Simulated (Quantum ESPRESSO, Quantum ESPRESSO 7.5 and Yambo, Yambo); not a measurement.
## WS2 (2H monolayer): G0W0 with Yambo, start to end

Aim: the G0W0 gap of WS2 (2H monolayer) on PBE, step by step.

Program: Quantum ESPRESSO 7.5 and Yambo 5.3.0. Level of theory: PBE and many-body steps on it, plane waves. Results are calculated unless marked as measured.

**What was measured.**

- Gap 2.238 ± 0.003 eV: free-particle direct gap at K; magneto-absorption of Rydberg excitons; 4 K; monolayer (exfoliated monolayer encapsulated in hBN) (“Revealing exciton masses and dielectric properties of monolayer semiconductors with high magnetic fields”, 2019, pmc:6744484).

- Gap 2.4 eV: quasiparticle direct gap at K, n=1 exciton energy plus estimated binding energy; reflectance contrast with empirical exciton scaling; 70 K; monolayer (exfoliated uncapped monolayer on fused silica) on fused silica (“Coulomb engineering of the bandgap in 2D semiconductors”, 2017, arxiv:1702.01204).

- Gap 2.089 eV: optical gap, A exciton n=1 at K; reflectance contrast spectroscopy; 70 K; monolayer (exfoliated uncapped monolayer on fused silica) on fused silica (“Coulomb engineering of the bandgap and excitons in two-dimensional materials”, 2017, pmc:5418602).

- Gap 2.14 eV: transport (quasiparticle) gap of monolayer from electron and hole threshold voltage difference; ionic liquid gated FET transport; 240 K; monolayer (exfoliated monolayer on SiO2/Si covered by DEME-TFSI ionic liquid) (“Mono- and Bilayer WS2 Light-Emitting Transistors”, 2014, arxiv:1403.7551).

- Gap 1.98 eV: optical gap, PL peak position (A exciton); photoluminescence, 532 nm excitation; 300 K; monolayer on SiO2/Si (“High-Mobility and High-Optical Quality Atomically Thin WS2”, 2017, arxiv:1707.07523).

This is a selection; 30 further reports are not listed.

## Step 1: Set-up

The cell holds 3 atoms: 1 W and 2 S. Cell: a = 3.187 Å, b = 3.187 Å, c = 16.000 Å, α = 90.0°, β = 90.0°, γ = 120.0°. Vacuum lies along c.

The structure was relaxed with PBE. The runs that relaxed it are not among those shown. Spin-orbit coupling is left out unless a step names it.

## Step 2: Ground state

This step: Quantum ESPRESSO 7.5; DFT, PBE, plane waves, norm-conserving pseudopotentials.

The ground-state density comes first.

pw.in

```
&control
  calculation = 'scf'
  prefix = 'x'
  outdir = 'o'
  pseudo_dir = 'pseudo'
/
&system
  ibrav = 0
  nat = 3
  ntyp = 2
  ecutwfc = 62.0
  nbnd = 18
  force_symmorphic = .true.
/
&electrons
  conv_thr = 1e-10
  electron_maxstep = 80
  mixing_beta = 0.5
/
ATOMIC_SPECIES
  W 183.84 W.upf
  S 32.06 S.upf
CELL_PARAMETERS angstrom
  3.1869316789 -0.0000000002 0.0000000000
  -1.5934658393 2.7599637942 0.0000000000
  0.0000000000 0.0000000000 16.0000000000
ATOMIC_POSITIONS crystal
  W 0.3333333333 0.6666666667 0.5000000000
  S 0.6666666667 0.3333333333 0.5982131476
  S 0.6666666667 0.3333333333 0.4017868524
K_POINTS automatic
  12 12 1 0 0 0
```

The run is started by

```console
$ OMP_NUM_THREADS=1 mpirun -n 8 pw.x -nk 8 -in pw.in > pw.out
```

The program printed:

```text
Program PWSCF v.7.5 starts

     This program is part of the open-source Quantum ESPRESSO suite
     for quantum simulation of materials; please cite
         "P. Giannozzi et al., J. Phys.:Condens. Matter 21 395502 (2009);
         "P. Giannozzi et al., J. Phys.:Condens. Matter 29 465901 (2017);
         "P. Giannozzi et al., J. Chem. Phys. 152 154105 (2020);
     in publications or presentations arising from this work. More details at
     Message from routine setup:
     using ibrav=0 with symmetry is DISCOURAGED, use correct ibrav instead

     G-vector sticks info

     bravais-lattice index     =            0
     lattice parameter (alat)  =       6.0224  a.u.
     unit-cell volume          =     949.7137 (a.u.)^3
     number of atoms/cell      =            3
     number of atomic types    =            2
     number of electrons       =        26.00
     number of Kohn-Sham states=           18
     kinetic-energy cutoff     =      62.0000  Ry
     charge density cutoff     =     248.0000  Ry
     scf convergence threshold =      1.0E-10
     mixing beta               =       0.5000
     number of iterations used =            8  plain     mixing
     Exchange-correlation= PBE
                           (   1   4   3   4   0   0   0)

     celldm(1)=   6.022428  celldm(2)=   0.000000  celldm(3)=   0.000000
     celldm(4)=   0.000000  celldm(5)=   0.000000  celldm(6)=   0.000000

     crystal axes: (cart. coord. in units of alat)
               a(1) = (   1.000000  -0.000000   0.000000 )
               a(2) = (  -0.500000   0.866025   0.000000 )
               a(3) = (   0.000000   0.000000   5.020503 )

     reciprocal axes: (cart. coord. in units 2 pi/alat)
               b(1) = (  1.000000  0.577350 -0.000000 )
               b(2) = (  0.000000  1.154701 -0.000000 )
               b(3) = ( -0.000000 -0.000000  0.199183 )
     Pseudo is Norm-conserving + core correction, Zval = 14.0
     Generated using ONCVPSP code by D. R. Hamann
     Using radial grid of 1396 points,  8 beta functions with:
     Pseudo is Norm-conserving + core correction, Zval =  6.0
     Generated using ONCVPSP code by D. R. Hamann
     Using radial grid of 1146 points,  6 beta functions with:
     W                14.00   183.84000     W ( 1.00)
     S                 6.00    32.06000     S ( 1.00)

     12 Sym. Ops. (no inversion) found

   Cartesian axes

     site n.     atom                  positions (alat units)
         1        W      tau(   1) = (  -0.0000000   0.5773503   2.5102515  )
         2        S      tau(   2) = (   0.5000000   0.2886751   3.0033309  )
         3        S      tau(   3) = (   0.5000000   0.2886751   2.0171721  )

     number of k points=    19
                       cart. coord. in units 2pi/alat
        k(    1) = (   0.0000000   0.0000000   0.0000000), wk =   0.0138889
        k(    2) = (   0.0000000   0.0962250   0.0000000), wk =   0.0833333
        k(    3) = (   0.0000000   0.1924501   0.0000000), wk =   0.0833333
        k(    4) = (   0.0000000   0.2886751   0.0000000), wk =   0.0833333
        k(    5) = (   0.0000000   0.3849002   0.0000000), wk =   0.0833333
        k(    6) = (   0.0000000   0.4811252   0.0000000), wk =   0.0833333
        k(    7) = (  -0.0000000  -0.5773503   0.0000000), wk =   0.0416667
        k(    8) = (   0.0833333   0.1443376   0.0000000), wk =   0.0833333
        k(    9) = (   0.0833333   0.2405626   0.0000000), wk =   0.1666667
        k(   10) = (   0.0833333   0.3367877   0.0000000), wk =   0.1666667
     [... 7 further rows ...]
        k(   18) = (   0.2500000   0.5292377   0.0000000), wk =   0.1666667
        k(   19) = (   0.3333333   0.5773503   0.0000000), wk =   0.0277778

     Dense  grid:    62407 G-vectors     FFT dimensions: (  32,  32, 160)

     Initial potential from superposition of free atoms

     starting charge      25.9994, renormalised to      26.0000
     Starting wfcs are   18 randomized atomic wfcs

     per-process dynamical memory:    52.2 Mb

     Self-consistent Calculation

     iteration #  1     ecut=    62.00 Ry     beta= 0.50

     Threshold (ethr) on eigenvalues was too large:
     Diagonalizing with lowered threshold

     total energy              =    -196.01578828 Ry
     estimated scf accuracy    <       0.09601047 Ry

     iteration #  2     ecut=    62.00 Ry     beta= 0.50

     total energy              =    -196.02487284 Ry
     estimated scf accuracy    <       0.02864383 Ry

     iteration #  3     ecut=    62.00 Ry     beta= 0.50

     total energy              =    -196.03042314 Ry
     estimated scf accuracy    <       0.03230856 Ry

     iteration #  4     ecut=    62.00 Ry     beta= 0.50

     total energy              =    -196.03453311 Ry
     estimated scf accuracy    <       0.00073704 Ry

     iteration #  5     ecut=    62.00 Ry     beta= 0.50

     total energy              =    -196.03468669 Ry
     estimated scf accuracy    <       0.00037476 Ry

     iteration #  6     ecut=    62.00 Ry     beta= 0.50

     total energy              =    -196.03472203 Ry
     estimated scf accuracy    <       0.00001566 Ry

     iteration #  7     ecut=    62.00 Ry     beta= 0.50

     total energy              =    -196.03472791 Ry
     estimated scf accuracy    <       0.00000182 Ry

     iteration #  8     ecut=    62.00 Ry     beta= 0.50

     total energy              =    -196.03472776 Ry
     estimated scf accuracy    <       0.00000069 Ry

     iteration #  9     ecut=    62.00 Ry     beta= 0.50

     total energy              =    -196.03472795 Ry
     estimated scf accuracy    <       0.00000008 Ry

     iteration # 10     ecut=    62.00 Ry     beta= 0.50

     total energy              =    -196.03472795 Ry
     estimated scf accuracy    <       0.00000001 Ry

     iteration # 11     ecut=    62.00 Ry     beta= 0.50

     total energy              =    -196.03472796 Ry
     estimated scf accuracy    <          9.8E-10 Ry

     iteration # 12     ecut=    62.00 Ry     beta= 0.50

     total energy              =    -196.03472796 Ry
     estimated scf accuracy    <          1.1E-10 Ry

     iteration # 13     ecut=    62.00 Ry     beta= 0.50

     End of self-consistent calculation

          k = 0.0000 0.0000 0.0000 (  7833 PWs)   bands (ev):

   -73.4103 -37.6401 -37.4887 -37.4887 -14.0833 -12.4619  -5.6711  -2.1900
    -2.1900  -1.4560  -0.9677  -0.9677   0.6068   3.5180   3.5180   3.6644
     3.6644   5.5754

          k = 0.0000 0.0962 0.0000 (  7843 PWs)   bands (ev):

   -73.4092 -37.6360 -37.5110 -37.4939 -13.9700 -12.4200  -5.5349  -2.4869
    -2.0792  -1.8552  -1.1459  -0.7682   0.5483   3.3897   3.4196   3.5639
     3.7293   5.8697

          k = 0.0000 0.1925 0.0000 (  7875 PWs)   bands (ev):

   -73.4063 -37.6251 -37.5716 -37.5080 -13.6472 -12.3011  -5.1676  -3.1748
    -2.4987  -1.7739  -1.5618  -0.7578   0.2854   3.0003   3.3467   3.4352
     4.2152   6.3520

          k = 0.0000 0.2887 0.0000 (  7885 PWs)   bands (ev):

     [... further k-points ...]

     highest occupied, lowest unoccupied level (ev):     0.6478    2.4591

!    total energy              =    -196.03472796 Ry
     estimated scf accuracy    <          4.9E-11 Ry

     The total energy is the sum of the following terms:
     one-electron contribution =    -783.52397611 Ry
     hartree contribution      =     392.45804790 Ry
     xc contribution           =     -45.87677102 Ry
     ewald contribution        =     240.90797128 Ry

     convergence has been achieved in  13 iterations

     XML data file, charge density, pseudopotentials, collected wavefunctions

=------------------------------------------------------------------------------=
   JOB DONE.
=------------------------------------------------------------------------------=
```

Wall time 11 s (8 MPI ranks of AMD EPYC 7B13 (Zen 3), shared host); peak memory 0.79 GiB; 86 s of CPU time.

Numbers from this step:

- total energy: -2667.1884 eV
- gap: 1.811 eV
- k of the valence top: 0.3333, 0.3333, 0
- k of the conduction bottom: 0.3333, 0.3333, 0
- least direct gap: 1.811 eV

The gap is direct, at (0.333, 0.333, 0.000).

## Step 3: Bands along the symmetry lines

The cheap functional maps the bands first; the places of the edges decide which points the dearer methods must see.

pw.in

```
&control
  calculation = 'bands'
  prefix = 'x'
  outdir = 'o'
  pseudo_dir = 'pseudo'
/
&system
  ibrav = 0
  nat = 3
  ntyp = 2
  ecutwfc = 62.0
  nbnd = 19
  force_symmorphic = .true.
/
&electrons
  conv_thr = 1e-9
  electron_maxstep = 80
  diago_full_acc = .true.
  diago_thr_init = 5e-6
/
ATOMIC_SPECIES
  W 183.84 W.upf
  S 32.06 S.upf
CELL_PARAMETERS angstrom
  3.1869316789 -0.0000000002 0.0000000000
  -1.5934658393 2.7599637942 0.0000000000
  0.0000000000 0.0000000000 16.0000000000
ATOMIC_POSITIONS crystal
  W 0.3333333333 0.6666666667 0.5000000000
  S 0.6666666667 0.3333333333 0.5982131476
  S 0.6666666667 0.3333333333 0.4017868524
K_POINTS crystal
  25
  0.00000000 0.00000000 0.00000000 1
  0.06250000 0.00000000 0.00000000 1
  0.12500000 0.00000000 0.00000000 1
  0.18750000 0.00000000 0.00000000 1
  0.25000000 0.00000000 0.00000000 1
  0.31250000 0.00000000 0.00000000 1
  0.37500000 0.00000000 0.00000000 1
  0.43750000 0.00000000 0.00000000 1
  0.50000000 0.00000000 0.00000000 1
  0.47916667 0.04166667 0.00000000 1
  0.45833333 0.08333333 0.00000000 1
  0.43750000 0.12500000 0.00000000 1
  0.41666666 0.16666666 0.00000000 1
  0.39583333 0.20833333 0.00000000 1
  0.37500000 0.25000000 0.00000000 1
  0.35416666 0.29166666 0.00000000 1
  0.33333333 0.33333333 0.00000000 1
  0.29166666 0.29166666 0.00000000 1
  0.25000000 0.25000000 0.00000000 1
  0.20833333 0.20833333 0.00000000 1
  0.16666666 0.16666666 0.00000000 1
  0.12500000 0.12500000 0.00000000 1
  0.08333333 0.08333333 0.00000000 1
  0.04166667 0.04166667 0.00000000 1
  0.00000000 0.00000000 0.00000000 1
```

The program printed:

```text
[banner, memory and clock lines left out]
Program PWSCF v.7.5 starts

     Atomic positions and unit cell read from directory:
     o/x.save/

     Message from routine setup:
     using ibrav=0 with symmetry is DISCOURAGED, use correct ibrav instead

     G-vector sticks info

     bravais-lattice index     =            0
     lattice parameter (alat)  =       6.0224  a.u.
     unit-cell volume          =     949.7137 (a.u.)^3
     number of atoms/cell      =            3
     number of atomic types    =            2
     number of electrons       =        26.00
     number of Kohn-Sham states=           19
     kinetic-energy cutoff     =      62.0000  Ry
     charge density cutoff     =     248.0000  Ry
     Exchange-correlation= PBE
                           (   1   4   3   4   0   0   0)

     celldm(1)=   6.022428  celldm(2)=   0.000000  celldm(3)=   0.000000
     celldm(4)=   0.000000  celldm(5)=   0.000000  celldm(6)=   0.000000

     crystal axes: (cart. coord. in units of alat)
               a(1) = (   1.000000  -0.000000   0.000000 )
               a(2) = (  -0.500000   0.866025   0.000000 )
               a(3) = (   0.000000   0.000000   5.020503 )

     reciprocal axes: (cart. coord. in units 2 pi/alat)
               b(1) = (  1.000000  0.577350 -0.000000 )
               b(2) = (  0.000000  1.154701 -0.000000 )
               b(3) = ( -0.000000 -0.000000  0.199183 )
     Pseudo is Norm-conserving + core correction, Zval = 14.0
     Generated using ONCVPSP code by D. R. Hamann
     Using radial grid of 1396 points,  8 beta functions with:
     Pseudo is Norm-conserving + core correction, Zval =  6.0
     Generated using ONCVPSP code by D. R. Hamann
     Using radial grid of 1146 points,  6 beta functions with:
     W                14.00   183.84000     W ( 1.00)
     S                 6.00    32.06000     S ( 1.00)

     12 Sym. Ops. (no inversion) found

   Cartesian axes

     site n.     atom                  positions (alat units)
         1        W      tau(   1) = (  -0.0000000   0.5773503   2.5102515  )
         2        S      tau(   2) = (   0.5000000   0.2886751   3.0033309  )
         3        S      tau(   3) = (   0.5000000   0.2886751   2.0171721  )

     number of k points=    25
                       cart. coord. in units 2pi/alat
        k(    1) = (   0.0000000   0.0000000   0.0000000), wk =   0.0800000
        k(    2) = (   0.0625000   0.0360844   0.0000000), wk =   0.0800000
        k(    3) = (   0.1250000   0.0721688   0.0000000), wk =   0.0800000
[...]
[... 13 further rows ...]
        k(   24) = (   0.0416667   0.0721688   0.0000000), wk =   0.0800000
        k(   25) = (   0.0000000   0.0000000   0.0000000), wk =   0.0800000

     Dense  grid:    62407 G-vectors     FFT dimensions: (  32,  32, 160)

     The potential is recalculated from file :
     o/x.save/charge-density

     Starting wfcs are   18 randomized atomic wfcs +    1 random wfcs

     Band Structure Calculation

     End of band structure calculation

          k = 0.0000 0.0000 0.0000 (  7833 PWs)   bands (ev):

   -73.4103 -37.6400 -37.4886 -37.4886 -14.0833 -12.4618  -5.6711  -2.1899
    -2.1899  -1.4559  -0.9676  -0.9676   0.6068   3.5180   3.5180   3.6644
     3.6644   5.5754   6.2014

          k = 0.0625 0.0361 0.0000 (  7839 PWs)   bands (ev):

   -73.4096 -37.6377 -37.5013 -37.4915 -14.0192 -12.4381  -5.5937  -2.3622
[...]
3.6407   5.7608   6.4073

          k = 0.1250 0.0722 0.0000 (  7867 PWs)   bands (ev):

[...]
3.9549   6.1011   6.4901

[...]
k = 0.0417 0.0722 0.0000 (  7841 PWs)   bands (ev):

[...]
3.6836   5.8107   6.2907

          k = 0.0000 0.0000 0.0000 (  7833 PWs)   bands (ev):

   -73.4103 -37.6400 -37.4886 -37.4886 -14.0833 -12.4618  -5.6711  -2.1899
    -2.1899  -1.4559  -0.9676  -0.9676   0.6068   3.5180   3.5180   3.6644
     3.6644   5.5754   6.2014

     XML data file, pseudopotentials, collected wavefunctions
```

Elapsed: 4.8 s, on 8 MPI ranks; peak memory 0.69 GiB; 36 s of CPU time.

Numbers from this step:

| Item | Value |
| --- | --- |
| gap | 1.811 eV |
| k of the valence top | 0.3333, 0.3333, 0 |
| k of the conduction bottom | 0.3333, 0.3333, 0 |
| least direct gap | 1.811 eV |

The gap is 1.811 eV, as in the run before at this level.

Electronic bands along the path, in eV, zero at the top of the highest filled band:

```csv
point,band 10,band 11,band 12,band 13,band 14,band 15,band 16,band 17
Γ,-2.10,-1.62,-1.62,-0.04,2.87,2.87,3.02,3.02
halfway,-2.67,-2.01,-1.65,-0.85,2.31,2.53,3.14,4.07
M,-3.39,-2.12,-1.28,-0.92,2.84,3.28,4.03,4.69
halfway,-3.42,-2.79,-2.14,-0.43,2.52,3.54,3.81,4.75
K,-3.88,-3.23,-2.37,0.00,1.81,3.33,4.01,5.49
halfway,-3.42,-2.27,-1.37,-0.85,2.02,2.78,2.97,4.52
Γ,-2.10,-1.62,-1.62,-0.04,2.87,2.87,3.02,3.02
```

(Continued in part 2 of 3.)

[Paths, hosts, dates, memory and timing lines, banners, echoed tables and standing remarks are left out of the program output.]

[Logs are printed without paths, hosts, clocks, repeated set-up lines and the standing remarks that a program may print on its own settings, such as how far it seeks lower states.]

[Runs of the session that timed out or met a known fault of the program may be left out.]

[Hosts, paths, dates, database ids (printed as entryN), source tags and the programs' standing remarks are cut or masked in the printed files.]
